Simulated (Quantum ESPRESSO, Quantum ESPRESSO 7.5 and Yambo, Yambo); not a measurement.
# Quasiparticle gap of ZrS2 (P-3m1) in Yambo

Aim: the G0W0 gap of ZrS2 (P-3m1) on PBE, step by step.

Calculated with Quantum ESPRESSO 7.5 and Yambo 5.3.0; PBE and many-body steps on it, plane waves.

**What was measured.**

- Gap 1.68 eV: fundamental indirect gap, quoted from earlier experiment; bulk crystal (quoted in “Stress-Tuned Optical Transitions in Layered 1T-MX2 (M= Hf, Zr, Sn; X= S, Se) Crystals”, 2022, arxiv:2210.12074).

### 1. The structure

It takes space group P-3m1 (No. 164, trigonal). Conventional cell: a = 3.691 Å, b = 3.691 Å, c = 6.041 Å, α = 90.00°, β = 90.00°, γ = 120.00°. Nearest to Zr lie 6 S at 2.57 Å. S has 3 Zr at 2.57 Å nearest. Farther neighbours and most contacts between anions are not listed.

The cell and positions are those that the Materials Project relaxed with its own functionals (PBE, PBE+U or r2SCAN), kept fixed.

### 2. Ground state

This step: Quantum ESPRESSO 7.5; DFT, PBE, plane waves, norm-conserving pseudopotentials.

The ground-state density comes first.

Input file pw.in:

```
&control
  calculation = 'scf'
  prefix = 'x'
  outdir = 'o'
  pseudo_dir = 'pseudo'
/
&system
  ibrav = 0
  nat = 3
  ntyp = 2
  ecutwfc = 58.0
  nbnd = 17
  force_symmorphic = .true.
/
&electrons
  conv_thr = 1e-10
  electron_maxstep = 80
  mixing_beta = 0.5
/
ATOMIC_SPECIES
  Zr 91.224 Zr.upf
  S 32.06 S.upf
CELL_PARAMETERS angstrom
  3.6913825498 0.0000000000 0.0000000000
  -1.8456912749 3.1968310632 0.0000000000
  0.0000000000 0.0000000000 6.0410770100
ATOMIC_POSITIONS crystal
  Zr 0.0000000000 0.0000000000 0.0000000000
  S 0.6666666667 0.3333333333 0.7620900300
  S 0.3333333333 0.6666666667 0.2379099700
K_POINTS automatic
  6 6 4 0 0 0
```

Run with:

```sh
> OMP_NUM_THREADS=1 mpirun -n 4 pw.x -nk 4 -in pw.in > pw.out
```

Log:

```text
Program PWSCF v.7.5 starts

     This program is part of the open-source Quantum ESPRESSO suite
     for quantum simulation of materials; please cite
         "P. Giannozzi et al., J. Phys.:Condens. Matter 21 395502 (2009);
         "P. Giannozzi et al., J. Phys.:Condens. Matter 29 465901 (2017);
         "P. Giannozzi et al., J. Chem. Phys. 152 154105 (2020);
     in publications or presentations arising from this work. More details at
     Message from routine setup:
     using ibrav=0 with symmetry is DISCOURAGED, use correct ibrav instead

     G-vector sticks info

     bravais-lattice index     =            0
     lattice parameter (alat)  =       6.9757  a.u.
     unit-cell volume          =     481.0827 (a.u.)^3
     number of atoms/cell      =            3
     number of atomic types    =            2
     number of electrons       =        24.00
     number of Kohn-Sham states=           17
     kinetic-energy cutoff     =      58.0000  Ry
     charge density cutoff     =     232.0000  Ry
     scf convergence threshold =      1.0E-10
     mixing beta               =       0.5000
     number of iterations used =            8  plain     mixing
     Exchange-correlation= PBE
                           (   1   4   3   4   0   0   0)

     celldm(1)=   6.975702  celldm(2)=   0.000000  celldm(3)=   0.000000
     celldm(4)=   0.000000  celldm(5)=   0.000000  celldm(6)=   0.000000

     crystal axes: (cart. coord. in units of alat)
               a(1) = (   1.000000   0.000000   0.000000 )
               a(2) = (  -0.500000   0.866025   0.000000 )
               a(3) = (   0.000000   0.000000   1.636535 )

     reciprocal axes: (cart. coord. in units 2 pi/alat)
               b(1) = (  1.000000  0.577350 -0.000000 )
               b(2) = (  0.000000  1.154701  0.000000 )
               b(3) = (  0.000000 -0.000000  0.611047 )
     Pseudo is Norm-conserving + core correction, Zval = 12.0
     Generated using ONCVPSP code by D. R. Hamann
     Using radial grid of 1622 points,  6 beta functions with:
     Pseudo is Norm-conserving + core correction, Zval =  6.0
     Generated using ONCVPSP code by D. R. Hamann
     Using radial grid of 1146 points,  6 beta functions with:
     Zr               12.00    91.22400     Zr( 1.00)
     S                 6.00    32.06000     S ( 1.00)

     12 Sym. Ops., with inversion, found

   Cartesian axes

     site n.     atom                  positions (alat units)
         1        Zr     tau(   1) = (   0.0000000   0.0000000   0.0000000  )
         2        S      tau(   2) = (   0.5000000   0.2886751   1.2471871  )
         3        S      tau(   3) = (  -0.0000000   0.5773503   0.3893480  )

     number of k points=    24
                       cart. coord. in units 2pi/alat
        k(    1) = (   0.0000000   0.0000000   0.0000000), wk =   0.0138889
        k(    2) = (   0.0000000   0.0000000   0.1527618), wk =   0.0277778
        k(    3) = (   0.0000000   0.0000000  -0.3055235), wk =   0.0138889
        k(    4) = (   0.0000000   0.1924501   0.0000000), wk =   0.0833333
        k(    5) = (   0.0000000   0.1924501   0.1527618), wk =   0.0833333
        k(    6) = (   0.0000000   0.1924501  -0.3055235), wk =   0.0833333
        k(    7) = (   0.0000000   0.3849002   0.0000000), wk =   0.0833333
        k(    8) = (   0.0000000   0.3849002   0.1527618), wk =   0.0833333
        k(    9) = (   0.0000000   0.3849002  -0.3055235), wk =   0.0833333
        k(   10) = (   0.0000000  -0.5773503   0.0000000), wk =   0.0416667
     [... 12 further rows ...]
        k(   23) = (   0.0000000   0.3849002  -0.1527618), wk =   0.0833333
        k(   24) = (  -0.1666667   0.4811252  -0.1527618), wk =   0.1666667

     Dense  grid:    28651 G-vectors     FFT dimensions: (  36,  36,  60)

     Initial potential from superposition of free atoms

     starting charge      23.9976, renormalised to      24.0000
     Starting wfcs are   18 randomized atomic wfcs

     per-process dynamical memory:    28.1 Mb

     Self-consistent Calculation

     iteration #  1     ecut=    58.00 Ry     beta= 0.50

     Threshold (ethr) on eigenvalues was too large:
     Diagonalizing with lowered threshold

     total energy              =    -145.67525709 Ry
     estimated scf accuracy    <       0.20901673 Ry

     iteration #  2     ecut=    58.00 Ry     beta= 0.50

     total energy              =    -145.70442290 Ry
     estimated scf accuracy    <       0.09304371 Ry

     iteration #  3     ecut=    58.00 Ry     beta= 0.50

     total energy              =    -145.72834994 Ry
     estimated scf accuracy    <       0.01932147 Ry

     iteration #  4     ecut=    58.00 Ry     beta= 0.50

     total energy              =    -145.73063866 Ry
     estimated scf accuracy    <       0.00108359 Ry

     iteration #  5     ecut=    58.00 Ry     beta= 0.50

     total energy              =    -145.73077656 Ry
     estimated scf accuracy    <       0.00033441 Ry

     iteration #  6     ecut=    58.00 Ry     beta= 0.50

     total energy              =    -145.73081999 Ry
     estimated scf accuracy    <       0.00000647 Ry

     iteration #  7     ecut=    58.00 Ry     beta= 0.50

     total energy              =    -145.73082376 Ry
     estimated scf accuracy    <       0.00000258 Ry

     iteration #  8     ecut=    58.00 Ry     beta= 0.50

     total energy              =    -145.73082390 Ry
     estimated scf accuracy    <       0.00000053 Ry

     iteration #  9     ecut=    58.00 Ry     beta= 0.50

     total energy              =    -145.73082399 Ry
     estimated scf accuracy    <       0.00000001 Ry

     iteration # 10     ecut=    58.00 Ry     beta= 0.50

     total energy              =    -145.73082399 Ry
     estimated scf accuracy    <          5.0E-09 Ry

     iteration # 11     ecut=    58.00 Ry     beta= 0.50

     total energy              =    -145.73082399 Ry
     estimated scf accuracy    <          3.1E-10 Ry

     iteration # 12     ecut=    58.00 Ry     beta= 0.50

     total energy              =    -145.73082399 Ry
     estimated scf accuracy    <          1.6E-10 Ry

     iteration # 13     ecut=    58.00 Ry     beta= 0.50

     End of self-consistent calculation

          k = 0.0000 0.0000 0.0000 (  3633 PWs)   bands (ev):

   -42.5191 -20.5768 -20.4289 -20.4289  -6.0855  -4.6907   2.2840   3.7141
     3.7141   6.3994   6.3994   6.4410   8.0688   8.0688   8.9109  11.4832
    11.4833

          k = 0.0000 0.0000 0.1528 (  3598 PWs)   bands (ev):

   -42.5191 -20.5769 -20.4288 -20.4288  -6.0028  -4.8235   2.6438   3.7276
     3.7276   5.7143   6.3504   6.3504   8.0561   8.0561   9.1164  11.6219
    11.6219

          k = 0.0000 0.0000-0.3055 (  3616 PWs)   bands (ev):

   -42.5191 -20.5773 -20.4288 -20.4288  -5.8994  -4.9753   3.1707   3.7414
     3.7414   4.9202   6.3023   6.3023   8.0432   8.0432   9.2256  11.7687
    11.7687

          k = 0.0000 0.1925 0.0000 (  3585 PWs)   bands (ev):

     [... further k-points ...]

     highest occupied, lowest unoccupied level (ev):     6.4410    7.5104

!    total energy              =    -145.73082399 Ry
     estimated scf accuracy    <          7.3E-13 Ry

     The total energy is the sum of the following terms:
     one-electron contribution =     -55.21019482 Ry
     hartree contribution      =      35.42546201 Ry
     xc contribution           =     -32.72898944 Ry
     ewald contribution        =     -93.21710175 Ry

     convergence has been achieved in  13 iterations

     XML data file, charge density, pseudopotentials, collected wavefunctions

=------------------------------------------------------------------------------=
   JOB DONE.
=------------------------------------------------------------------------------=
```

Wall time 9.1 s (4 MPI ranks of Arm Neoverse V1, shared host); peak memory 0.26 GiB; 36 s of CPU time.

Numbers from this step:

- total energy: -1982.7689 eV
- gap: 1.069 eV
- k of the valence top: 0, 0, 0
- k of the conduction bottom: 0, -0.5, -0.5
- least direct gap: 1.628 eV

The gap is indirect, with the least direct gap 0.56 eV higher.

### 3. Bands along the symmetry lines

Levels along a band path, at the cheap level, show where the edges lie and whether the meshes to come will hold them.

Input file pw.in:

```
&control
  calculation = 'bands'
  prefix = 'x'
  outdir = 'o'
  pseudo_dir = 'pseudo'
/
&system
  ibrav = 0
  nat = 3
  ntyp = 2
  ecutwfc = 58.0
  nbnd = 18
  force_symmorphic = .true.
/
&electrons
  conv_thr = 1e-9
  electron_maxstep = 80
  diago_full_acc = .true.
  diago_thr_init = 5e-6
/
ATOMIC_SPECIES
  Zr 91.224 Zr.upf
  S 32.06 S.upf
CELL_PARAMETERS angstrom
  3.6913825498 0.0000000000 0.0000000000
  -1.8456912749 3.1968310632 0.0000000000
  0.0000000000 0.0000000000 6.0410770100
ATOMIC_POSITIONS crystal
  Zr 0.0000000000 0.0000000000 0.0000000000
  S 0.6666666667 0.3333333333 0.7620900300
  S 0.3333333333 0.6666666667 0.2379099700
K_POINTS crystal
  75
  0.00000000 0.00000000 0.00000000 1
  0.06250000 0.00000000 0.00000000 1
  0.12500000 0.00000000 0.00000000 1
  0.18750000 0.00000000 0.00000000 1
  0.25000000 0.00000000 0.00000000 1
  0.31250000 0.00000000 0.00000000 1
  0.37500000 0.00000000 0.00000000 1
  0.43750000 0.00000000 0.00000000 1
  0.50000000 0.00000000 0.00000000 1
  0.47916667 0.04166667 0.00000000 1
  0.45833333 0.08333333 0.00000000 1
  0.43750000 0.12500000 0.00000000 1
  0.41666666 0.16666666 0.00000000 1
  0.39583333 0.20833333 0.00000000 1
  0.37500000 0.25000000 0.00000000 1
  0.35416666 0.29166666 0.00000000 1
  0.33333333 0.33333333 0.00000000 1
  0.29166666 0.29166666 0.00000000 1
  0.25000000 0.25000000 0.00000000 1
  0.20833333 0.20833333 0.00000000 1
  0.16666666 0.16666666 0.00000000 1
  0.12500000 0.12500000 0.00000000 1
  0.08333333 0.08333333 0.00000000 1
  0.04166667 0.04166667 0.00000000 1
  0.00000000 0.00000000 0.00000000 1
  0.00000000 0.00000000 0.06250000 1
  0.00000000 0.00000000 0.12500000 1
  0.00000000 0.00000000 0.18750000 1
  0.00000000 0.00000000 0.25000000 1
  0.00000000 0.00000000 0.31250000 1
  0.00000000 0.00000000 0.37500000 1
  0.00000000 0.00000000 0.43750000 1
  0.00000000 0.00000000 0.50000000 1
  0.06250000 0.00000000 0.50000000 1
  0.12500000 0.00000000 0.50000000 1
  0.18750000 0.00000000 0.50000000 1
  0.25000000 0.00000000 0.50000000 1
  0.31250000 0.00000000 0.50000000 1
  0.37500000 0.00000000 0.50000000 1
  0.43750000 0.00000000 0.50000000 1
  0.50000000 0.00000000 0.50000000 1
  0.47916667 0.04166667 0.50000000 1
  0.45833333 0.08333333 0.50000000 1
  0.43750000 0.12500000 0.50000000 1
  0.41666666 0.16666666 0.50000000 1
  0.39583333 0.20833333 0.50000000 1
  0.37500000 0.25000000 0.50000000 1
  0.35416666 0.29166666 0.50000000 1
  0.33333333 0.33333333 0.50000000 1
  0.29166666 0.29166666 0.50000000 1
  0.25000000 0.25000000 0.50000000 1
  0.20833333 0.20833333 0.50000000 1
  0.16666666 0.16666666 0.50000000 1
  0.12500000 0.12500000 0.50000000 1
  0.08333333 0.08333333 0.50000000 1
  0.04166667 0.04166667 0.50000000 1
  0.00000000 0.00000000 0.50000000 1
  0.50000000 0.00000000 0.50000000 1
  0.50000000 0.00000000 0.43750000 1
  0.50000000 0.00000000 0.37500000 1
  0.50000000 0.00000000 0.31250000 1
  0.50000000 0.00000000 0.25000000 1
  0.50000000 0.00000000 0.18750000 1
  0.50000000 0.00000000 0.12500000 1
  0.50000000 0.00000000 0.06250000 1
  0.50000000 -0.00000000 0.00000000 1
  0.33333333 0.33333333 0.50000000 1
  0.33333333 0.33333333 0.43750000 1
  0.33333333 0.33333333 0.37500000 1
  0.33333333 0.33333333 0.31250000 1
  0.33333333 0.33333333 0.25000000 1
  0.33333333 0.33333333 0.18750000 1
  0.33333333 0.33333333 0.12500000 1
  0.33333333 0.33333333 0.06250000 1
  0.33333333 0.33333333 0.00000000 1
```

Log:

```text
[banner, memory and clock lines left out]
Program PWSCF v.7.5 starts

     Atomic positions and unit cell read from directory:
     o/x.save/

     Message from routine setup:
     using ibrav=0 with symmetry is DISCOURAGED, use correct ibrav instead

     G-vector sticks info

     bravais-lattice index     =            0
     lattice parameter (alat)  =       6.9757  a.u.
     unit-cell volume          =     481.0827 (a.u.)^3
     number of atoms/cell      =            3
     number of atomic types    =            2
     number of electrons       =        24.00
     number of Kohn-Sham states=           18
     kinetic-energy cutoff     =      58.0000  Ry
     charge density cutoff     =     232.0000  Ry
     Exchange-correlation= PBE
                           (   1   4   3   4   0   0   0)

     celldm(1)=   6.975702  celldm(2)=   0.000000  celldm(3)=   0.000000
     celldm(4)=   0.000000  celldm(5)=   0.000000  celldm(6)=   0.000000

     crystal axes: (cart. coord. in units of alat)
               a(1) = (   1.000000   0.000000   0.000000 )
               a(2) = (  -0.500000   0.866025   0.000000 )
               a(3) = (   0.000000   0.000000   1.636535 )

     reciprocal axes: (cart. coord. in units 2 pi/alat)
               b(1) = (  1.000000  0.577350 -0.000000 )
               b(2) = (  0.000000  1.154701  0.000000 )
               b(3) = (  0.000000 -0.000000  0.611047 )
     Pseudo is Norm-conserving + core correction, Zval = 12.0
     Generated using ONCVPSP code by D. R. Hamann
     Using radial grid of 1622 points,  6 beta functions with:
     Pseudo is Norm-conserving + core correction, Zval =  6.0
     Generated using ONCVPSP code by D. R. Hamann
     Using radial grid of 1146 points,  6 beta functions with:
     Zr               12.00    91.22400     Zr( 1.00)
     S                 6.00    32.06000     S ( 1.00)

     12 Sym. Ops., with inversion, found

   Cartesian axes

     site n.     atom                  positions (alat units)
         1        Zr     tau(   1) = (   0.0000000   0.0000000   0.0000000  )
         2        S      tau(   2) = (   0.5000000   0.2886751   1.2471871  )
         3        S      tau(   3) = (  -0.0000000   0.5773503   0.3893480  )

     number of k points=    75
                       cart. coord. in units 2pi/alat
        k(    1) = (   0.0000000   0.0000000   0.0000000), wk =   0.0266667
        k(    2) = (   0.0625000   0.0360844   0.0000000), wk =   0.0266667
        k(    3) = (   0.1250000   0.0721688   0.0000000), wk =   0.0266667
[...]
[... 63 further rows ...]
        k(   74) = (   0.3333333   0.5773503   0.0381904), wk =   0.0266667
        k(   75) = (   0.3333333   0.5773503   0.0000000), wk =   0.0266667

     Dense  grid:    28651 G-vectors     FFT dimensions: (  36,  36,  60)

     The potential is recalculated from file :
     o/x.save/charge-density

     Starting wfcs are   18 randomized atomic wfcs

     Band Structure Calculation

     End of band structure calculation

          k = 0.0000 0.0000 0.0000 (  3633 PWs)   bands (ev):

   -42.5191 -20.5768 -20.4289 -20.4289  -6.0855  -4.6907   2.2840   3.7141
     3.7141   6.3994   6.3994   6.4410   8.0688   8.0688   8.9109  11.4832
    11.4832  12.2539

          k = 0.0625 0.0361 0.0000 (  3615 PWs)   bands (ev):

   -42.5184 -20.5747 -20.4383 -20.4309  -6.0457  -4.7010   2.3372   3.6700
[...]
11.4636  12.4344

          k = 0.1250 0.0722 0.0000 (  3585 PWs)   bands (ev):

[...]
11.4327  12.9104

[...]
k = 0.3333 0.5774 0.0382 (  3576 PWs)   bands (ev):

[...]
11.4981  14.3450

          k = 0.3333 0.5774 0.0000 (  3576 PWs)   bands (ev):

   -42.4995 -20.5972 -20.5972 -20.5164  -4.8498  -4.8498   3.1773   3.2247
     3.2247   4.5111   4.5111   5.0699   8.6787   9.6648   9.6648  11.4796
    11.4796  14.3281

     XML data file, pseudopotentials, collected wavefunctions
```

The job ended after 8.3 s (4 MPI ranks; peak memory 0.23 GiB; 33 s of CPU time).

Numbers from this step:

```yaml
gap: 1.023 eV
k_of_the_valence_top: 0.125, 0, 0
k_of_the_conduction_bottom: 0.5, 0, 0.5
least_direct_gap: 1.628 eV
```

The gap is 1.023 eV, −0.046 eV from the run before at this level.

Electronic bands along the path, in eV, zero at the top of the highest filled band:

```tsv
point	band 9	band 10	band 11	band 12	band 13	band 14	band 15	band 16
Γ	-2.77	-0.09	-0.09	-0.05	1.58	1.58	2.42	5.00
halfway	-2.49	-2.42	-0.98	-0.36	1.49	2.70	3.02	4.84
M	-2.45	-2.35	-1.65	-1.17	1.19	3.23	3.49	5.67
halfway	-2.28	-2.11	-2.02	-1.46	1.86	3.17	3.26	5.02
K	-3.26	-1.98	-1.98	-1.42	2.19	3.18	3.18	4.99
halfway	-2.88	-2.19	-1.59	-0.46	1.93	2.45	3.32	4.43
Γ	-2.77	-0.09	-0.09	-0.05	1.58	1.58	2.42	5.00
halfway	-2.76	-0.77	-0.14	-0.14	1.57	1.57	2.63	5.13
A	-2.75	-1.57	-0.18	-0.18	1.56	1.56	2.74	5.28
halfway	-2.51	-2.06	-0.97	-0.66	1.41	2.74	3.30	4.44
L	-2.56	-2.20	-0.97	-0.79	1.02	3.23	3.49	5.29
halfway	-2.30	-2.24	-1.72	-1.08	1.65	3.18	3.21	4.97
H	-3.04	-1.85	-1.75	-1.75	2.29	2.93	2.93	5.50
halfway	-2.48	-1.84	-1.63	-0.64	2.09	2.18	3.47	4.65
A	-2.75	-1.57	-0.18	-0.18	1.56	1.56	2.74	5.28
jump to L	-2.56	-2.20	-0.97	-0.79	1.02	3.23	3.49	5.29
halfway	-2.51	-2.23	-1.20	-1.07	1.12	3.23	3.49	5.47
M	-2.45	-2.35	-1.65	-1.17	1.19	3.23	3.49	5.67
jump to H	-3.04	-1.85	-1.75	-1.75	2.29	2.93	2.93	5.50
halfway	-3.19	-1.86	-1.86	-1.62	2.24	3.05	3.05	5.24
K	-3.26	-1.98	-1.98	-1.42	2.19	3.18	3.18	4.99
```

(Continued in part 2 of 3.)

[Paths, hosts, dates, memory and timing lines, banners, echoed tables and standing remarks are left out of the program output.]

[Logs are printed without paths, hosts, clocks, repeated set-up lines and the standing remarks that a program may print on its own settings, such as how far it seeks lower states.]

[Runs of the session that timed out or met a known fault of the program may be left out.]

[Hosts, paths, dates, database ids (printed as entryN), source tags and the programs' standing remarks are cut or masked in the printed files.]
